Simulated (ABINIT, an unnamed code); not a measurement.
**GaS (P6_3/mmc): G0W0 with ABINIT, start to end**

Aim: the G0W0 gap of GaS (P6_3/mmc) on PBE, step by step.

Method: PBE and many-body steps on it, plane waves, in ABINIT 10.8.3.

**The experiments to reproduce.**

- Gap 3.05 eV: direct gap; 77 K; bulk crystal (earlier work) (quoted in “Vapor-liquid-solid growth of highly-mismatched semiconductor nanowires with high-fidelity van der Waals layer stacking”, 2022, arxiv:2211.03366).

- Gap 2.52 eV: optical gap from photocurrent edge; photoconductivity spectroscopy; bulk crystal (thick flake, 300-350 nm, on Au electrodes) (“Growth and Liquid-Phase Exfoliation of GaSe1−xSx Crystals”, 2022, pmc:9605154).

- Gap 2.58 eV: gap from photoconductivity onset (indirect); photoconductivity spectroscopy; 300 K; bulk crystal (layered crystal grown by chemical vapour transport with I2) (“Photoelectric Properties of GaS1−xSex (0 ≤ x ≤ 1) Layered Crystals”, 2024, pmc:11054839).

Report form: the programs' logs are mostly left out.

## 1. The structure

It takes space group P6_3/mmc (No. 194, hexagonal). Conventional cell: a = 3.585 Å, b = 3.585 Å, c = 15.500 Å, α = 90.00°, β = 90.00°, γ = 120.00°. Nearest to Ga lie 3 S at 2.34 Å and 1 Ga at 2.48 Å. S has 3 Ga at 2.34 Å nearest. Farther neighbours and most contacts between anions are not listed.

The cell and positions come from the Crystallography Open Database and are kept as given unless a step says otherwise.

## 2. Ground state

This step: ABINIT 10.8.3; DFT, PBE, plane waves, norm-conserving pseudopotentials.

The ground-state density comes first.

Contents of run.abi:

```
acell 3*1.0 Angstrom
rprim 
  3.585000000019 -0.000000000004 0.000000000000
  -1.792500000006 3.104701072586 0.000000000000
  0.000000000000 0.000000000000 15.500000000000
ntypat 2
znucl 31 16
natom 8
typat 1 1 1 1 2 2 2 2
xred 
  0.333333333333 0.666666666667 0.170000000000
  0.666666666667 0.333333333333 0.670000000000
  0.333333333333 0.666666666667 0.330000000000
  0.666666666667 0.333333333333 0.830000000000
  0.333333333333 0.666666666667 0.600000000000
  0.666666666667 0.333333333333 0.100000000000
  0.333333333333 0.666666666667 0.900000000000
  0.666666666667 0.333333333333 0.400000000000
pp_dirpath "pseudos"
pseudos "Ga.upf, S.upf"
ecut 45
ngkpt 6 6 2
nshiftk 1
shiftk 0 0 0
kptopt 1
chksymbreak 0
nband 62
occopt 1
tolvrs 1e-10
nstep 60
prtwf 0
optforces 0
optstress 0
indata_prefix "in"
outdata_prefix "out"
tmpdata_prefix "tmp"
```

Started as:

```sh
> OMP_NUM_THREADS=1 mpirun -n 8 abinit run.abi > log
```

Wall time 2.4 min (8 MPI ranks of Intel Xeon 6975P-C (Granite Rapids), shared host); peak memory 1.5 GiB.

Numbers from this step:

```
total energy               : -28230.3388 eV
gap                        : 1.582 eV
k of the valence top       : 0, 0, 0
k of the conduction bottom : 0.5, 0, 0
least direct gap           : 1.644 eV
```

The gap is indirect, with the least direct gap 0.06 eV higher.

## 3. Bands along the symmetry lines

Levels along a band path, at the cheap level, show where the edges lie and whether the meshes to come will hold them.

Edit run.abi of step 2 so:

```diff
@@ -21,14 +21,53 @@
 ecut 45
-ngkpt 6 6 2
-nshiftk 1
-shiftk 0 0 0
-kptopt 1
-chksymbreak 0
-nband 62
-occopt 1
-tolvrs 1e-10
-nstep 60
+iscf -2
+irdden 1
+kptopt 0
+nkpt 39
+kpt 
+  0.00000000 0.00000000 0.00000000
+  0.12500000 0.00000000 0.00000000
+  0.25000000 0.00000000 0.00000000
+  0.37500000 0.00000000 0.00000000
+  0.50000000 0.00000000 0.00000000
+  0.45833333 0.08333333 0.00000000
+  0.41666666 0.16666666 0.00000000
+  0.37500000 0.25000000 0.00000000
+  0.33333333 0.33333333 0.00000000
+  0.25000000 0.25000000 0.00000000
+  0.16666666 0.16666666 0.00000000
+  0.08333333 0.08333333 0.00000000
+  0.00000000 0.00000000 0.00000000
+  0.00000000 0.00000000 0.12500000
+  0.00000000 0.00000000 0.25000000
+  0.00000000 0.00000000 0.37500000
+  0.00000000 0.00000000 0.50000000
+  0.12500000 0.00000000 0.50000000
+  0.25000000 0.00000000 0.50000000
+  0.37500000 0.00000000 0.50000000
+  0.50000000 0.00000000 0.50000000
+  0.45833333 0.08333333 0.50000000
+  0.41666666 0.16666666 0.50000000
+  0.37500000 0.25000000 0.50000000
+  0.33333333 0.33333333 0.50000000
+  0.25000000 0.25000000 0.50000000
+  0.16666666 0.16666666 0.50000000
+  0.08333333 0.08333333 0.50000000
+  0.00000000 0.00000000 0.50000000
+  0.50000000 0.00000000 0.50000000
+  0.50000000 0.00000000 0.37500000
+  0.50000000 0.00000000 0.25000000
+  0.50000000 0.00000000 0.12500000
+  0.50000000 0.00000000 0.00000000
+  0.33333333 0.33333333 0.50000000
+  0.33333333 0.33333333 0.37500000
+  0.33333333 0.33333333 0.25000000
+  0.33333333 0.33333333 0.12500000
+  0.33333333 0.33333333 0.00000000
+istwfk *1
+nband 61
+nbdbuf 2
+tolwfr 1e-08
+nstep 40
 prtwf 0
-optforces 0
-optstress 0
+prtvol 0
 indata_prefix "in"
```

Wall time 2.9 min (8 MPI ranks); peak memory 1.6 GiB; 24 min of CPU time.

This step gave:

* gap: 1.582 eV
* k of the valence top: 0, 0, 0
* k of the conduction bottom: 0.5, 0, 0
* least direct gap: 1.644 eV

The gap is 1.582 eV, as in the run before at this level.

Electronic bands along the path, in eV, zero at the top of the highest filled band:

| point | band 51 | band 52 | band 53 | band 54 | band 55 | band 56 | band 57 | band 58 |
| --- | --- | --- | --- | --- | --- | --- | --- | --- |
| Γ | -1.45 | -1.42 | -1.42 | 0.00 | 1.64 | 2.35 | 2.84 | 3.05 |
| halfway | -2.22 | -2.06 | -1.00 | -0.59 | 2.36 | 2.76 | 2.79 | 2.88 |
| M | -2.58 | -2.37 | -2.19 | -1.64 | 1.58 | 1.68 | 2.07 | 2.36 |
| halfway | -2.69 | -2.24 | -2.15 | -1.64 | 2.26 | 2.28 | 2.47 | 3.08 |
| K | -2.37 | -2.37 | -1.95 | -1.95 | 1.78 | 2.30 | 3.16 | 3.16 |
| halfway | -2.65 | -2.31 | -0.95 | -0.77 | 2.96 | 3.12 | 3.20 | 3.34 |
| Γ | -1.45 | -1.42 | -1.42 | 0.00 | 1.64 | 2.35 | 2.84 | 3.05 |
| halfway | -1.43 | -1.43 | -1.22 | -0.23 | 1.80 | 2.28 | 2.87 | 3.01 |
| A | -1.45 | -1.45 | -0.73 | -0.73 | 2.09 | 2.09 | 2.93 | 2.93 |
| halfway | -2.11 | -2.11 | -0.74 | -0.74 | 2.51 | 2.51 | 2.85 | 2.85 |
| L | -2.58 | -2.58 | -1.91 | -1.91 | 1.79 | 1.79 | 2.04 | 2.04 |
| halfway | -2.43 | -2.43 | -1.85 | -1.85 | 2.27 | 2.27 | 2.74 | 2.74 |
| H | -2.55 | -2.55 | -1.84 | -1.84 | 2.00 | 2.00 | 3.06 | 3.06 |
| halfway | -2.71 | -2.71 | -0.82 | -0.82 | 3.06 | 3.06 | 3.25 | 3.25 |
| A | -1.45 | -1.45 | -0.73 | -0.73 | 2.09 | 2.09 | 2.93 | 2.93 |
| jump to L | -2.58 | -2.58 | -1.91 | -1.91 | 1.79 | 1.79 | 2.04 | 2.04 |
| halfway | -2.60 | -2.43 | -2.11 | -1.72 | 1.62 | 1.80 | 1.98 | 2.27 |
| M | -2.58 | -2.37 | -2.19 | -1.64 | 1.58 | 1.68 | 2.07 | 2.36 |
| jump to H | -2.55 | -2.55 | -1.84 | -1.84 | 2.00 | 2.00 | 3.06 | 3.06 |
| halfway | -2.46 | -2.46 | -1.89 | -1.89 | 1.84 | 2.20 | 3.11 | 3.11 |
| K | -2.37 | -2.37 | -1.95 | -1.95 | 1.78 | 2.30 | 3.16 | 3.16 |

## 4. Empty states on the mesh, 3×3×1 mesh, 422 bands

The sums over transitions need many empty states on a uniform mesh; this step solves for them.

Contents of run.abi:

```
acell 3*1.0 Angstrom
rprim 
  3.585000000019 -0.000000000004 0.000000000000
  -1.792500000006 3.104701072586 0.000000000000
  0.000000000000 0.000000000000 15.500000000000
ntypat 2
znucl 31 16
natom 8
typat 1 1 1 1 2 2 2 2
xred 
  0.333333333333 0.666666666667 0.170000000000
  0.666666666667 0.333333333333 0.670000000000
  0.333333333333 0.666666666667 0.330000000000
  0.666666666667 0.333333333333 0.830000000000
  0.333333333333 0.666666666667 0.600000000000
  0.666666666667 0.333333333333 0.100000000000
  0.333333333333 0.666666666667 0.900000000000
  0.666666666667 0.333333333333 0.400000000000
pp_dirpath "pseudos"
pseudos "Ga.upf, S.upf"
ecut 45
ngkpt 3 3 1
nshiftk 1
shiftk 0 0 0
kptopt 1
chksymbreak 0
iscf -2
irdden 1
istwfk *1
nband 422
nbdbuf 38
tolwfr 1e-09
nstep 60
prtvol 0
indata_prefix "in"
outdata_prefix "out"
tmpdata_prefix "tmp"
```

Started as:

```sh
> OMP_NUM_THREADS=2 mpirun -n 3 abinit run.abi > log
```

Elapsed: 6.3 min, on 3 MPI ranks; peak memory 0.77 GiB; 30 min of CPU time.

This step gave:

```
gap                                                           : 1.644 eV
k of the valence top                                          : 0, 0, 0
k of the conduction bottom                                    : 0, 0, 0
least direct gap                                              : 1.644 eV
k points computed                                             : 3
lowest point of the top converged band, above the valence top : 81.1659 eV
```

On this mesh the gap is 1.644 eV. The earlier step found 1.582 eV, so this mesh misses an edge.

## 5. Screening, 3×3×1 mesh, 384 bands, screening to 217.7 eV

The RPA dielectric matrix is built and inverted for each q.

This step: RPA screening on PBE, plane waves, norm-conserving pseudopotentials.

Edit run.abi of step 4 so:

```diff
@@ -26,10 +26,11 @@
 chksymbreak 0
-iscf -2
-irdden 1
 istwfk *1
-nband 422
-nbdbuf 38
-tolwfr 1e-09
-nstep 60
-prtvol 0
+occopt 1
+irdwfk 1
+optdriver 3
+nband 384
+ecuteps 8
+inclvkb 2
+awtr 1
+symchi 1
 indata_prefix "in"
```

Started as:

```sh
> OMP_NUM_THREADS=1 mpirun -n 8 abinit run.abi > log
```

The job ended after 5.6 min (8 MPI ranks; peak memory 6.2 GiB; 45 min of CPU time).

This step gave:

```yaml
eps_infinity_with_local_fields_on_this_mesh_along_the_program_s_q_direction: 9.643
the_same_without_local_fields: 11.06
plasma_frequency: 29.38 eV
plane_waves_in_the_screening_matrix: 1279
```

Local fields lower ε∞ by 13 %. On a Γ-centred mesh this coarse the value itself is usually too large, while a short band sum pulls it down.

## 6. Self-energy, 3×3×1 mesh, 384 bands, screening to 217.7 eV

The self-energy is evaluated for the states that the input lists, and the levels follow from it, in one-shot runs by the linearised quasiparticle equation.

This step: G0W0 on PBE, plane waves, norm-conserving pseudopotentials.

Edit run.abi of step 5 so:

```diff
@@ -29,8 +29,15 @@
 irdwfk 1
-optdriver 3
+optdriver 4
 nband 384
+gwcalctyp 0
+ecutsigx 45
+symsigma 1
+nkptgw 1
+kptgw 
+  0.0000000000 0.0000000000 0.0000000000
+bdgw 
+  52 56
 ecuteps 8
-inclvkb 2
-awtr 1
-symchi 1
+irdscr 1
+ppmodel 1
 indata_prefix "in"
```

Wall time 96 s (8 MPI ranks); peak memory 5.9 GiB.

Numbers from this step:

| Quantity | Value |
| --- | --- |
| G0W0 gap on the points computed | 2.74 eV |
| starting gap on the mesh | 1.644 eV |
| k of the valence top | 0, 0, 0 |
| k of the conduction bottom | 0, 0, 0 |
| Z at the valence top | 0.782 |
| Z at the conduction bottom | 0.796 |
| least direct G0W0 gap on the computed points | 2.74 eV |

The gap on the mesh goes from 1.64 eV to 2.74 eV, a correction of +1.10 eV. The start differs from the 1.58 eV found before because the two sample other k points.

Limits: finite bands, cutoff and mesh; no spin-orbit coupling; coarse k mesh. v1 is the top filled band, c1 the lowest empty one. The levels before and after the correction (eV, zero at the valence-band top of each column):

|  | conduction bottom | valence top |
| --- | --- | --- |
| Kohn-Sham | 1.64 | 0.00 |
| G0W0 | 2.74 | 0.00 |

|  | level | energy (eV) |
| --- | --- | --- |
| Kohn-Sham | Γ v3-v2 | -1.424 |
| Kohn-Sham | Γ v1 | 0.000 |
| Kohn-Sham | Γ c1 | 1.644 |
| Kohn-Sham | Γ c2 | 2.345 |
| G0W0 | Γ v3-v2 | -1.509 |
| G0W0 | Γ v1 | 0.000 |
| G0W0 | Γ c1 | 2.740 |
| G0W0 | Γ c2 | 3.497 |

## 7. Where the time went

Times are wall times on the hardware named with each run, good to a factor of about two.

| step | time | share | memory (GiB) |
| --- | --- | --- | --- |
| ground state | 2.4 min | 13 % | 1.5 |
| bands along the symmetry lines | 2.9 min | 16 % | 1.6 |
| empty states on the mesh | 6.3 min | 33 % | 0.77 |
| screening | 5.6 min | 30 % | 6.2 |
| self-energy | 96 s | 8 % | 5.9 |

## 8. What came out

| Property | Result |
| --- | --- |
| PBE gap | 1.58 eV, indirect |
| G0W0 gap on the mesh | 2.74 eV |
| G0W0 gap over the zone (rigid shift) | 2.68 eV |
| GW settings | 3×3×1 mesh, 384 bands, screening to 217.7 eV, Godby-Needs plasmon pole |
| known limits | not at the basis limit; no spin-orbit coupling; coarse k mesh |

What this shows: G0W0 moves the gap on the mesh from 1.64 eV to 2.74 eV (+1.10 eV), with Z of 0.78 and 0.80 at the edges. The mesh misses the band edges by 0.06 eV in all; a rigid shift gives 2.68 eV for the zone. Local fields lower the RPA ε∞ on this mesh from 11.06 to 9.64; a Γ-centred mesh this coarse tends to raise both, most where the direct gap is narrow, while a short band sum lowers them. Only 1 of the mesh's irreducible points was corrected, so a valley elsewhere could overtake. Against experiment, by G0W0@PBE: the direct gap of 2.74 eV lies −0.31 eV from the measured 3.05 eV (direct, 77 K, quoted 2022); the gap of 2.68 eV lies +0.16 eV from the measured 2.52 eV (optical, 2022); the gap of 2.68 eV lies +0.10 eV from the measured 2.58 eV (transport, 300 K, 2024). An exciton line or allowed optical edge lies below the quasiparticle gap by the binding energy; a forbidden edge can push the onset above it. The calculation has static nuclei and no excitons; a measured gap holds zero-point and thermal motion, which mostly lowers it. Bands and cutoff are finite, so the gap is not at the basis limit. The miss can reach some tenths of an eV and take either sign; the mesh is an error of its own. In the G0W0 run levels were corrected at 1 k point alone, so a gap called «on the mesh» is the least over those, and an edge elsewhere would be missed. A denser mesh or path gives a starting gap of 1.58 eV: the GW mesh misses a band edge, so its gaps are not the fundamental one. The 3×3×1 mesh is coarse for this cell, which bears on the long-range parts of exchange and screening. The many-body steps are scalar-relativistic: spin-orbit coupling is not in them.

[Paths, hosts, dates, memory and timing lines, banners, echoed tables and standing remarks are left out of the program output.]

[Logs are printed without paths, hosts, clocks, repeated set-up lines and the standing remarks that a program may print on its own settings, such as how far it seeks lower states.]

[Runs of the session that timed out or met a known fault of the program may be left out.]

[Hosts, paths, dates, database ids (printed as entryN), source tags and the programs' standing remarks are cut or masked in the printed files.]

[G0W0 gaps are taken among the corrected bands and points alone; a level outside them can change the order at an edge.]

[Where the unnamed code stands beside ABINIT at settings called matched, ABINIT's density can come from a denser mesh and the files from another edition; pairs whose starting gaps differed by over 0.03 eV were left out, so agreement reads better than it is.]
